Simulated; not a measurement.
# Collinear magnetic orders of hypothetical LaFeN2, part 2 of 3

A self-consistent run ends on one state, which hangs on the start. Several orders of hypothetical LaFeN2 are therefore started and their energies compared.

Plane-wave spin-polarised DFT; first run at PBE with U = 5.85 eV on Fe d; each input names its own settings.

So far: The structure; Coarse relaxation; Relaxation. The relaxed cell has a, b, c = 3.823, 4.667, 6.535 Å (conventional setting).

### 4. Run 1 (ferro +)

Level of this step: PBE with U = 5.85 eV on Fe d; plane-wave spin-polarised DFT, collinear, default PAW files, self-consistent single point.

The first start has every moment pointing the same way.

input.yaml

```yaml
crystal:
  lattice:
    - [3.82325298, 0.0, 0.0]
    - [0.0, 2.33349271, 3.26746783]
    - [0.0, -2.33349271, 3.26746783]
  atoms:
    - { symbol: La, position: [0.0, 0.95653922, 0.95653922] }
    - { symbol: Fe, position: [0.5, 0.41736975, 0.41736975], spin: 4.0 }
    - { symbol: "N", position: [0.5, 0.87029245, 0.54079841] }
    - { symbol: "N", position: [0.5, 0.54079841, 0.87029245] }
magnetization:
  spin_polarized: true
kpoints:
  mp_grid: { grid: [8, 8, 8] }
hamiltonian:
  xc: pbe
  hubbard:
    sites: [{ species: Fe, l: d, u_eff: 5.85 }]
    projectors: ortho-atomic
scf:
  occupations: { method: fermi_dirac, width: 0.1 }
checkpoint:
  write: ground.run
  compress: false
  write_wavefunctions: false
  write_every: 100000
```

Run with:

```
> dft run input.yaml --threads 2 --pin off --max-ram 5120MiB --backend cpu --events-out ev --progress --plain --runs-dir out
```

Numbers of over 12 decimals in the logs are rounded to 6 here.

The program printed:

```text
[...]
Crystal: 4 atoms, lattice volume = 58.302 Å³
Basis set: ecut = 420 eV, 1137 PW (Γ)
Bands: 25, of which v1, the nominal top of the filled ones, is band 19 counted from 1 (18 counted from 0)
Symmetry: 4 space group operations
[...]
k-points: 105 of 512 (time reversal used)
[...]
Starting moments: Σ|m| = 4 μB on 1 of 4 sites
[...]
SCF iter   1: F=—  HF=-11496.089373 eV  |F-HF|=—  |Δ(HF+E_count)|=         —  Δρ=5.53e-2 (↑3.63e-2 ↓5.53e-2)  dr2=6.53e0  dr2_m=2.01e-1  M=3.978 μB ∫|m|=4.245 μB  β_m=1.00  ethr=3.10e-3  ⟨swp⟩=4.2  Hψ=18311  notcnv=0
[...]
SCF iter  15: F=—  HF=-11496.521466 eV  |F-HF|=—  |Δ(HF+E_count)|=   4.07e-2  Δρ=1.86e-2 (↑6.01e-3 ↓1.86e-2)  dr2=3.35e-1  dr2_m=2.39e-2  M=2.886 μB ∫|m|=3.300 μB  β_m=0.30  ethr=4.86e-5  ⟨swp⟩=2.0  Hψ=7344  notcnv=0
[...]
spin-set hold released at iteration 15 (site moments contracting): the magnetisation degrees of freedom join the quasi-Newton model from the next iteration; the mixer history was flushed
SCF iter  16: F=—  HF=-11496.486078 eV  |F-HF|=—  |Δ(HF+E_count)|=   3.54e-2  Δρ=7.99e-3 (↑4.93e-3 ↓7.99e-3)  dr2=4.11e-2  dr2_m=1.40e-2  M=2.887 μB ∫|m|=3.316 μB  β_m=0.38  ethr=4.86e-5  ⟨swp⟩=2.4  Hψ=11340  notcnv=0
[...]
SCF iter  36: F=-11496.504154 eV  HF=-11496.504154 eV  |F-HF|=8.40e-9  |Δ(HF+E_count)|=   8.96e-9  Δρ=5.72e-6 (↑1.14e-6 ↓5.72e-6)  dr2=1.20e-8  dr2_m=4.73e-9  M=2.765 μB ∫|m|=3.160 μB  ethr=2.70e-10  ⟨swp⟩=1.5  Hψ=14826  notcnv=0
SCF 1 converged in 36 iterations: F = -11496.504154 eV  dr2 = 1.20e-8
[...]
Symmetry: 2 space group operations
k-points: 150 of 512 (time reversal used)
[...]
SCF iter   4: F=—  HF=-11496.504157 eV  |F-HF|=—  |Δ(HF+E_count)|=   1.98e-6  Δρ=1.65e-5 (↑1.65e-5 ↓1.33e-5)  dr2=3.93e-7  dr2_m=2.42e-8  M=2.765 μB ∫|m|=3.160 μB  ethr=8.57e-8  ⟨swp⟩=1.0  Hψ=16213  notcnv=0
an SCF along what the orbitals of the run's state read of its open shells (or to have them read: on a GPU, or by another smearing), with 2 of the crystal's symmetry operations given up (150 k-points in place of 105), reached no lower state that the run goes on to. This is no proof of a minimum
SCF converged after 36 iterations
Magnetization: 2.7653 μB (19.8826 up, 17.1174 down)
Absolute magnetization: 3.1659 μB (∫|ρ↑−ρ↓|, with the PAW one-centre terms)
[...]
Per-site moments (μB) at R_I (Å): [(-0.026893, 1.086358), (2.570631, 0.839074), (-0.00611664, 0.634319), (-0.00611664, 0.634319)]
Free energy (F): -11496.504154 eV
[...]
Internal energy: -11496.463943 eV  (E = F + TS)
E sigma→0 (E₀):  -11496.484049 eV
Entropy (-TS):   -0.040211 eV (-10.053 meV/atom)
Fermi energy:    13.555790 eV
[...]
Occupation matrices written to <dir>
```

The job ended after 2.5 min (2 threads of Arm Neoverse V1, shared host; peak memory 1.5 GiB; 4.8 min of CPU time).

Site moment by atom:

```csv
atom,site moment (μB)
La1,-0.03
Fe2,2.57
N3,-0.01
N4,-0.01
```

The run ends ferromagnetic, with moments up to 2.57 μB.

### 5. Run 2 (antiferro q=(1/2,1/2,1/2) +−)

Wavevectors q are in fractions of the reciprocal vectors of the first cell as typed.

Opposed moments come next; the k mesh has the same density, so that energies compare.

To compare like with like, the orbital state of the lowest run so far is carried over.

This order needs a doubled cell of 8 atoms.

input.yaml

```yaml
crystal:
  lattice:
    - [7.64650596, 0.0, 0.0]
    - [3.82325298, 2.33349271, 3.26746783]
    - [3.82325298, -2.33349271, 3.26746783]
  atoms:
    - { symbol: La, position: [0.04346078, 0.95653922, 0.95653922] }
    - { symbol: La, position: [0.54346078, 0.95653922, 0.95653922] }
    - { symbol: Fe, position: [0.83263025, 0.41736975, 0.41736975], spin: 4.0 }
    - { symbol: Fe, position: [0.33263025, 0.41736975, 0.41736975], spin: -4.0 }
    - { symbol: "N", position: [0.54445457, 0.87029245, 0.54079841] }
    - { symbol: "N", position: [0.04445457, 0.87029245, 0.54079841] }
    - { symbol: "N", position: [0.54445457, 0.54079841, 0.87029245] }
    - { symbol: "N", position: [0.04445457, 0.54079841, 0.87029245] }
magnetization:
  spin_polarized: true
kpoints:
  mp_grid: { grid: [4, 8, 8] }
hamiltonian:
  xc: pbe
  hubbard:
    occupation_matrices:
      a1_more:
        matrix:
          - [0.9382, 0.0, 0.0, 0.026, 0.0]
          - [0.0, 0.9921, 0.0, 0.0, 0.0]
          - [0.0, 0.0, 0.9418, 0.0, 0.0]
          - [0.026, 0.0, 0.0, 0.9473, 0.0]
          - [0.0, 0.0, 0.0, 0.0, 0.9644]
      a1_less:
        matrix:
          - [0.6419, 0.0, 0.0, -0.2712, 0.0]
          - [0.0, 0.0405, 0.0, 0.0, 0.0]
          - [0.0, 0.0, 0.1752, 0.0, 0.0]
          - [-0.2712, 0.0, 0.0, 0.1686, 0.0]
          - [0.0, 0.0, 0.0, 0.0, 0.9086]
    sites:
      - { site: 2, l: d, u_eff: 5.85, starting_ns: [{ spin: up, occupation_matrix: a1_more }, { spin: down, occupation_matrix: a1_less }] }
      - { site: 3, l: d, u_eff: 5.85, starting_ns: [{ spin: up, occupation_matrix: a1_less }, { spin: down, occupation_matrix: a1_more }] }
    projectors: ortho-atomic
scf:
  occupations: { method: fermi_dirac, width: 0.1 }
  lower_state_search: "off"
checkpoint:
  write: ground.run
  compress: false
  write_wavefunctions: false
  write_every: 100000
```

The program printed:

```text
[...]
Crystal: 8 atoms, lattice volume = 116.603 Å³
Basis set: ecut = 420 eV, 2277 PW (Γ)
Bands: 50, of which v1, the nominal top of the filled ones, is band 37 counted from 1 (36 counted from 0)
Symmetry: 4 space group operations
[...]
k-points: 55 of 256 (time reversal used)
[...]
Starting moments: Σ|m| = 8 μB on 2 of 8 sites
Starting magnetic order: antiferromagnet; a translation exchanges its spin sublattices: spin-degenerate at every k-point
[...]
SCF iter   1: F=—  HF=-22993.743210 eV  |F-HF|=—  |Δ(HF+E_count)|=         —  Δρ=7.13e-2 (↑7.13e-2 ↓7.13e-2)  dr2=1.14e1  dr2_m=2.71e0  M=0.000 μB ∫|m|=6.028 μB  β_m=0.30  ethr=3.10e-3  ⟨swp⟩=4.7  Hψ=9355  notcnv=0
[...]
SCF iter  17: F=-22992.968787 eV  HF=-22992.968787 eV  |F-HF|=8.51e-10  |Δ(HF+E_count)|=   7.86e-9  Δρ=1.06e-6 (↑1.06e-6 ↓1.06e-6)  dr2=2.90e-9  dr2_m=6.68e-10  M=0.000 μB ∫|m|=6.340 μB  ethr=1.35e-10  ⟨swp⟩=1.8  Hψ=6809  notcnv=0
WARN: hamiltonian.hubbard: on 2 of 4 specified blocks the occupation matrix of this SCF's result fails the test of the specified filling. At site 2 ↓ (sites count from 0 in the list of atoms of the cell that this SCF solves) the least filled combination of the orbitals specified full has occupation 0.682, and the fullest combination of the orbitals specified empty has occupation 0.188; the filling counts as kept wher [...]
SCF 1 converged in 17 iterations: F = -22992.968787 eV  dr2 = 2.90e-9
[...]
SCF converged after 17 iterations
Magnetization: 0.0000 μB (37.0000 up, 37.0000 down)
Absolute magnetization: 6.3536 μB (∫|ρ↑−ρ↓|, with the PAW one-centre terms)
[...]
Per-site moments (μB) at R_I (Å): [(2.8901669426779106e-16, 1.086358), (-3.2828281236189547e-16, 1.086358), (2.670500, 0.839074), (-2.670500, 0.839074), (0.0021249, 0.634319), (-0.0021249, 0.634319), (0.0021249, 0.634319), (-0.0021249, 0.634319)]
Free energy (F): -22992.968787 eV
[...]
Internal energy: -22992.909597 eV  (E = F + TS)
E sigma→0 (E₀):  -22992.939192 eV
Entropy (-TS):   -0.059189 eV (-7.399 meV/atom)
Fermi energy:    13.317133 eV
[...]
--- Specified on-site occupations, and those of the state reported ---
  electrons in the specified blocks: 13.4372 specified, 13.4110 found
  site 3 (l=d) ↑: largest change of an orbital's occupation 0.1419; electrons 1.9348 specified, 1.8879 found; spectral distance 0.0713
  site 2 (l=d) ↓: largest change of an orbital's occupation 0.1419; electrons 1.9348 specified, 1.8879 found; spectral distance 0.0713
[...]
Occupation matrices written to <dir>
```

Wall time 36 s (2 threads); peak memory 0.79 GiB.

Site moment by atom:

```csv
atom,site moment (μB)
La1,0.00
La2,0.00
Fe3,2.67
Fe4,-2.67
N5,0.00
N6,0.00
N7,0.00
N8,0.00
```

The program warns that the typed orbital occupations were not kept in this run.

The run ends antiferromagnetic, with moments up to 2.67 μB, 4.94 meV an atom above the first run in free energy.

### 6. Start 3: antiferro q=(1/2,0,0) +−

A self-consistent run from these starting moments shows which magnetic state they lead to.

To compare like with like, the orbital state of the lowest run so far is carried over.

The cell is doubled to 8 atoms to hold this order.

This run holds the same structure in another cell (b 5.544 → 4.015 Å, c 5.544 → 4.015 Å, α 49.8 → 71.1°, β 46.4 → 90.0°, γ 46.4 → 90.0°).

input.yaml, the sections that differ from step 5:

```yaml
crystal:
  lattice:
    - [7.64650596, 0.0, 0.0]
    - [0.0, 2.33349271, 3.26746783]
    - [0.0, -2.33349271, 3.26746783]
  atoms:
    - { symbol: La, position: [0.0, 0.95653922, 0.95653922] }
    - { symbol: La, position: [0.5, 0.95653922, 0.95653922] }
    - { symbol: Fe, position: [0.25, 0.41736975, 0.41736975], spin: 4.0 }
    - { symbol: Fe, position: [0.75, 0.41736975, 0.41736975], spin: -4.0 }
    - { symbol: "N", position: [0.25, 0.87029245, 0.54079841] }
    - { symbol: "N", position: [0.75, 0.87029245, 0.54079841] }
    - { symbol: "N", position: [0.25, 0.54079841, 0.87029245] }
    - { symbol: "N", position: [0.75, 0.54079841, 0.87029245] }
# magnetization, kpoints, hamiltonian, scf, checkpoint: as in step 5
```

The program printed:

```text
[...]
Crystal: 8 atoms, lattice volume = 116.603 Å³
Basis set: ecut = 420 eV, 2281 PW (Γ)
Bands: 50, of which v1, the nominal top of the filled ones, is band 37 counted from 1 (36 counted from 0)
Symmetry: 4 space group operations
[...]
k-points: 63 of 256 (time reversal used)
[...]
Starting moments: Σ|m| = 8 μB on 2 of 8 sites
[...]
Free energy (F): -22993.010114 eV
[...]
Internal energy: -22992.936154 eV  (E = F + TS)
E sigma→0 (E₀):  -22992.973134 eV
Entropy (-TS):   -0.073960 eV (-9.245 meV/atom)
Fermi energy:    13.573562 eV
[...]
--- Specified on-site occupations, and those of the state reported ---
  electrons in the specified blocks: 13.4372 specified, 13.4141 found
[...]
Occupation matrices written to <dir>
[key lines of the parts left out:]
SCF converged after 17 iterations
Magnetization: 0.0000 μB (37.0000 up, 37.0000 down)
```

The job ended after 47 s (2 threads; peak memory 0.81 GiB).

Site moment by atom:

```csv
atom,site moment (μB)
La1,0.00
La2,0.00
Fe3,2.62
Fe4,-2.62
N5,0.00
N6,0.00
N7,0.00
N8,0.00
```

The program warns that the typed orbital occupations were not kept in this run.

The run ends antiferromagnetic, with moments up to 2.62 μB, 0.226 meV an atom below the first run in free energy.

### 7. Run 4 (antiferro q=(0,1/2,1/2) +−)

The density is converged from the given moments; the state reached depends on that start.

To compare like with like, the orbital state of the lowest run so far is carried over.

This order needs a doubled cell of 8 atoms.

This run holds the same structure in another cell (a 7.647 → 3.823 Å, b 4.015 → 8.030 Å, c 4.015 → 6.535 Å, α 71.1 → 35.5°).

input.yaml

```yaml
crystal:
  lattice:
    - [3.82325298, 0.0, 0.0]
    - [0.0, 4.66698542, 6.53493566]
    - [0.0, 0.0, 6.53493566]
  atoms:
    - { symbol: La, position: [0.0, 0.0, 0.95653922] }
    - { symbol: La, position: [0.0, 0.5, 0.95653922] }
    - { symbol: Fe, position: [0.5, 0.0, 0.41736975], spin: 4.0 }
    - { symbol: Fe, position: [0.5, 0.5, 0.41736975], spin: -4.0 }
    - { symbol: "N", position: [0.5, 0.16474702, 0.54079841] }
    - { symbol: "N", position: [0.5, 0.66474702, 0.54079841] }
    - { symbol: "N", position: [0.5, 0.83525298, 0.87029245] }
    - { symbol: "N", position: [0.5, 0.33525298, 0.87029245] }
magnetization:
  spin_polarized: true
kpoints:
  mp_grid: { grid: [8, 4, 8] }
hamiltonian:
  xc: pbe
  hubbard:
    occupation_matrices:
      a1_more:
        matrix:
          - [0.9445, 0.0, 0.0, 0.0227, 0.0]
          - [0.0, 0.9923, 0.0, 0.0, 0.0]
          - [0.0, 0.0, 0.9468, 0.0, 0.0]
          - [0.0227, 0.0, 0.0, 0.9505, 0.0]
          - [0.0, 0.0, 0.0, 0.0, 0.9656]
      a1_less:
        matrix:
          - [0.597, 0.0, 0.0, -0.2871, 0.0]
          - [0.0, 0.0407, 0.0, 0.0, 0.0]
          - [0.0, 0.0, 0.1763, 0.0, 0.0]
          - [-0.2871, 0.0, 0.0, 0.1883, 0.0]
          - [0.0, 0.0, 0.0, 0.0, 0.905]
    sites:
      - { site: 2, l: d, u_eff: 5.85, starting_ns: [{ spin: up, occupation_matrix: a1_more }, { spin: down, occupation_matrix: a1_less }] }
      - { site: 3, l: d, u_eff: 5.85, starting_ns: [{ spin: up, occupation_matrix: a1_less }, { spin: down, occupation_matrix: a1_more }] }
    projectors: ortho-atomic
scf:
  occupations: { method: fermi_dirac, width: 0.1 }
  lower_state_search: "off"
checkpoint:
  write: ground.run
  compress: false
  write_wavefunctions: false
  write_every: 100000
```

The program printed:

```text
[...]
Crystal: 8 atoms, lattice volume = 116.603 Å³
Basis set: ecut = 420 eV, 2267 PW (Γ)
Bands: 50, of which v1, the nominal top of the filled ones, is band 37 counted from 1 (36 counted from 0)
Symmetry: 4 space group operations
[...]
k-points: 65 of 256 (time reversal used)
[...]
Starting moments: Σ|m| = 8 μB on 2 of 8 sites
[...]
Free energy (F): -22992.954634 eV
[...]
Internal energy: -22992.879563 eV  (E = F + TS)
E sigma→0 (E₀):  -22992.917099 eV
Entropy (-TS):   -0.075072 eV (-9.384 meV/atom)
Fermi energy:    13.361379 eV
[...]
--- Specified on-site occupations, and those of the state reported ---
  electrons in the specified blocks: 13.4140 specified, 13.3918 found
[...]
Occupation matrices written to <dir>
[key lines of the parts left out:]
SCF converged after 19 iterations
Magnetization: 0.0000 μB (37.0000 up, 37.0000 down)
```

It took 54 s on 2 threads; peak memory 0.84 GiB.

The run ends antiferromagnetic, with moments up to 2.67 μB, 6.71 meV an atom above the first run in free energy.

(Part 2 of 3 ends here.)

[Logs and program files are shortened in this print: banners, set-up blocks, solver, clock and traceback lines can be left out without a mark of their own.]

[Logs are printed without paths, hosts, clocks, repeated set-up lines and the standing remarks that a program may print on its own settings, such as how far it seeks lower states.]

[Hosts, paths, dates, database ids (printed as entryN), source tags and the programs' standing remarks are cut or masked in the printed files.]

[Where a cell is said to come from a database of computed structures, the database is the Materials Project.]
